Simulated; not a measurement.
# SrSi2 with S on a Si site: unfolded bands, part 3 of 3

Wanted: the spectral function A(k,E) of SrSi2 with S on a Si site along the parent's path.

DFT, LDA, plane-wave PAW, default files, scalar-relativistic.

So far. Step 2 (The host crystal): At this lattice the functional leaves a pressure of -3.1 GPa, which narrows the bands against the functional's own equilibrium. At the Fermi level the DOS is 1.86 states/eV a cell.

### 4. Unfolding onto the small cell (continued)

Electrostatic potential energy in the bc plane at fractional x = 0.084, through the centre, with atoms of Sr and Si and S within 0.45 Å of it. With pseudopotentials it is smooth inside the atoms' cores, unlike the true potential.

Values in eV, 13 rows by 16 columns, each cell a mean:
```
-42  -8   7  10   9   2  -5   1   8   8  -2 -10   3   8   3 -25
  3   7  10  10   3 -33 -56 -20   6  10   7   3   7   9   8   3
  9   9  10   9   2 -26 -35  -5   8   9   3  -1   5   7   8   9
  6   5   8   9   8   5   5   8  10  10   8   5  -8 -29 -12   6
  6   5  -6 -13   3  10  10   9   8   9  10   5 -29 -51 -20   6
  9  -1 -28 -29  -4   9   7  -5 -18  -2   7   8  -1  -6   5   9
  8   5 -10  -7   7   9  -1 -45 -58 -18   6  10  10   7   5   5
  4  10  10  10  10   9   2 -19 -22   1   9  10   8  -7 -35 -19
  5  10   9   7   9  10   8   7   7  10  11  10   5 -20 -50 -21
 10  10   8   6   5  -3   0   8   9   7   9  10   8   2  -1   5
 10  10  10   7 -17 -50 -30   4   3   1   6   8   8   9  10  10
  2   5   9   7 -13 -33 -11   7   7   5  -4 -24 -12   7  10   6
-44 -15   6   9   8   6   8   9  10   6 -26 -54 -26   5   5 -18
```
Columns run along b (9.8 Å; values clipped at the 3rd and 97th percentile), rows up along c (9.8 Å). Atoms in or near the plane, at fractional coordinates: Sr at (0.49, 0.50), Sr at (0.37, 0.86), Si at (0.34, 0.16), Si at (0.83, 0.66), S at (0.18, 0.57), Si at (0.71, 0.04).

Recipe: projected DOS times atomic cross section and asymmetry factor (linear light, 30° from the polarisation), occupied states only, Fermi edge at 300 K, a Lorentzian width of 0.2 eV growing by 0.08 eV per eV of binding energy, and a resolution of 0.2 eV. Curves are cut 10 eV under the photon energy, above any shell that the free atom's threshold puts out of reach, or at the lower edge of the window: 11.2 eV at 21.2 eV, 19.2 eV at 60 eV, 19.2 eV at 1486.7 eV and 19.2 eV at 5950 eV. A star in tables and legends marks shells that hold the states left over by the projection (2.7 % of the filled ones), a stand-in for orbitals that the files don't project on. Matrix elements of the solid and inelastic losses aren't modelled, nor non-dipole terms, which matter above 3 keV.

How the area divides among the shells (%):

| shell | 21.2 eV | 60 eV | 1486.7 eV | 5950 eV |
| --- | --- | --- | --- | --- |
| S 3s | 0.0 | 2.6 | 1.9 | 2.4 |
| S 3p | 27.3 | 4.8 | 1.0 | 0.3 |
| Si 3s | 14.4 | 22.7 | 12.1 | 13.4 |
| Si 3p | 25.5 | 39.4 | 3.4 | 0.8 |
| Sr 4p | 0.0 | 29.6 | 80.2 | 81.6 |
| Sr 4d* | 31.8 | 0.4 | 0.7 | 0.2 |

The largest force component on a free atom is 0.021 eV/Å, so the atoms are at rest for these settings too. At the Fermi level the DOS is 6.89 states/eV a cell.

### 5. Other settings

This step: DFT, LDA, plane-wave PAW, default files, scalar-relativistic; changed: kpoints.mp_grid.grid = [5, 5, 5].

Other settings are tried.

Input file input.yaml:

```yaml
crystal:
  lattice:
    - [4.429, 4.429, 0.0]
    - [2.2145, -6.6435, 6.921]
    - [6.6435, -2.2145, -6.921]
  atoms:
    - { symbol: Sr, position: [0.0170990362, 0.4927871572, 0.4957587403] }
    - { symbol: Sr, position: [0.497908633, 0.7455658953, 0.7505602615] }
    - { symbol: Sr, position: [-0.0029029992, -0.0005602615, 0.0044341047] }
    - { symbol: Sr, position: [0.4799293807, 0.2542412597, 0.2572128428] }
    - { symbol: Sr, position: [0.500612492, 0.625612492, 0.124387508] }
    - { symbol: Sr, position: [-0.0026930492, 0.8868050657, 0.3775951724] }
    - { symbol: Sr, position: [0.5035653116, 0.1285653116, 0.6214346884] }
    - { symbol: Sr, position: [0.0119029425, 0.3724048276, 0.8631949343] }
    - { symbol: Si, position: [0.5792106786, 0.0903696862, 0.9181308817] }
    - { symbol: Si, position: [0.0772471161, 0.3384862622, 0.1611531014] }
    - { symbol: Si, position: [0.6000860447, 0.5888468986, 0.4115137378] }
    - { symbol: Si, position: [0.0930281259, 0.8318691183, 0.6596303138] }
    - { symbol: Si, position: [0.5654190894, 0.957886177, 0.2846133646] }
    - { symbol: S, position: [0.051034554, 0.176034554, 0.573965446] }
    - { symbol: Si, position: [0.6078537229, 0.4653866354, 0.792113823] }
    - { symbol: Si, position: [0.085889594, 0.710889594, 0.039110406] }
    - { symbol: Si, position: [0.4293250689, 0.7940156802, 0.4561306646] }
    - { symbol: Si, position: [0.8957498824, 0.0207498824, 0.7292501176] }
    - { symbol: Si, position: [0.4085599468, 0.2938693354, 0.9559843198] }
    - { symbol: Si, position: [0.918514624, 0.543514624, 0.206485376] }
    - { symbol: Si, position: [0.4111254309, 0.9144415192, 0.0781469924] }
    - { symbol: Si, position: [0.8883997967, 0.1609862807, 0.3146210029] }
    - { symbol: Si, position: [0.4579654811, 0.4353789971, 0.5890137193] }
    - { symbol: Si, position: [0.9251690959, 0.6718530076, 0.8355584808] }
kpoints:
  mp_grid: { grid: [5, 5, 5] }
scf:
  occupations: { method: fermi_dirac, width: 0.05 }
  n_extra_bands: 27
hamiltonian:
  xc: lda
  pseudopotentials: { kind: paw }
output:
  forces: true
  stress: true
  eigenstates:
    kpoints:
      - [0.0, 0.0, 0.0]
      - [0.16666667, -0.08333333, 0.08333333]
      - [0.33333333, -0.16666667, 0.16666667]
      - [0.5, -0.25, 0.25]
      - [-0.33333333, -0.33333333, 0.33333333]
      - [-0.16666667, -0.41666667, 0.41666667]
      # [... 13 more points ...]
      - [0.3366075, -0.33169625, 0.00491125]
      - [0.44881, -0.275595, 0.173215]
    e_range: [-9.0, 4.0]
    unfold: { supercell_matrix: [[1, 1, 2], [-1, 1, -1], [-1, 1, 1]] }
```

The run is started by

```bash
$ dft run input.yaml --threads 4 --pin off --max-ram 10240MiB --backend cpu --events-out ev --progress --plain --runs-dir out
```

Elapsed: 2.1 min, on 4 threads of Arm Neoverse V2, shared host; peak memory 2.4 GiB; 8.4 min of CPU time.

Residual by cycle:

cycle, log10 residual and a bar from the least value:
```
        1       -0.9 ##############################
        2       -1.4 ############################
        3       -2.7 #######################
        4       -4.0 #################
        5       -5.1 #############
        6       -6.2 #########
        7       -6.8 ######
        8       -8.3
```

The setting was moved on purpose (kpoints.mp_grid.grid = [5, 5, 5]), yet the run converged, and its energy lies within 1 meV an atom of the base run's, at the same geometry.

The two runs compared:

| quantity | this run | sound run | difference |
| --- | --- | --- | --- |
| free energy (eV) | -37565.60 | -37565.60 | 4.3e-4 |
| energy at zero smearing (eV) | -37565.57 | -37565.57 | 0.00151 |
| smearing term TS (eV) | 0.059151 | 0.056996 | 0.00215 |
| Fermi energy (eV) | 8.1798 | 8.1788 | 0.00101 |
| gap by band count (eV) | -0.48662 | -0.56660 | 0.0800 |
| pressure (GPa) | -2.0058 | -2.0287 | 0.0229 |

The two runs differ clearly in the gap by band count: -0.487 eV against -0.567 eV.

### 6. What came out

```yaml
least_gap_of_the_main_run_on_its_meshes_and_path: under 0.05 eV or none
weight_of_the_stored_levels_near_the_edges_6_ev_each_way_at_most_held_by_levels_of_under_half_a_state: 52 %, in 25.8 levels a point
strongest_listed_peak_within_13_ev_of_the_zero_at_1486p7_ev: 9.8 eV binding, mostly Si 3s
strongest_listed_peak_within_13_ev_of_the_zero_at_21p2_ev: 1.1 eV binding, mostly Sr 4d*
```

**Reading.** In SrSi2 with S on a Si site, 7 % of the unfolded weight of the stored levels near the edges (6 eV each way at most) lies in levels of weight 0.8 or more, which follow one band of the small cell, and 52 % in levels under 0.5 (counting the strongest levels, 40 or so a point); close or degenerate levels can share a band's weight without a visible splitting, and the cell has no clear gap on its mesh. At 21.2 eV the valence spectrum has its highest listed peaks within 10.8 eV at 1.1 eV (Sr 4d*), 3.0 eV (mixed, S 3p leading) and 4.3 eV (S 3p). At 1486.7 eV the valence spectrum has its highest listed peaks within 13 eV at 1.1 eV (mixed, Si 3s leading), 4.3 eV (mixed, Si 3s leading), 5.8 eV (Si 3s), 8.0 eV (Si 3s) and 9.8 eV (Si 3s), and the deeper Sr 4p line at 17.1 eV is higher still (without the spin–orbit splitting that a measurement shows). The shell named is the one with most of the intensity, cross sections included, not always the one with most states there. Point labels of the unfolded spectra are those of the small cell's ideal zone; band tables of other cells use their own zones, and a strained cell shifts the points a little. One cell of 24 atoms and one direction of each star were sampled; over many such cells the split levels would merge into broadened bands.

[Logs are printed without paths, hosts, clocks, repeated set-up lines and the standing remarks that a program may print on its own settings, such as how far it seeks lower states.]

[Hosts, paths, dates, database ids (printed as entryN), source tags and the programs' standing remarks are cut or masked in the printed files.]

[Maps of the electrostatic potential energy from the program leave out the sawtooth potential of an applied field or a dipole correction, so their vacuum need not be flat; work functions include it.]
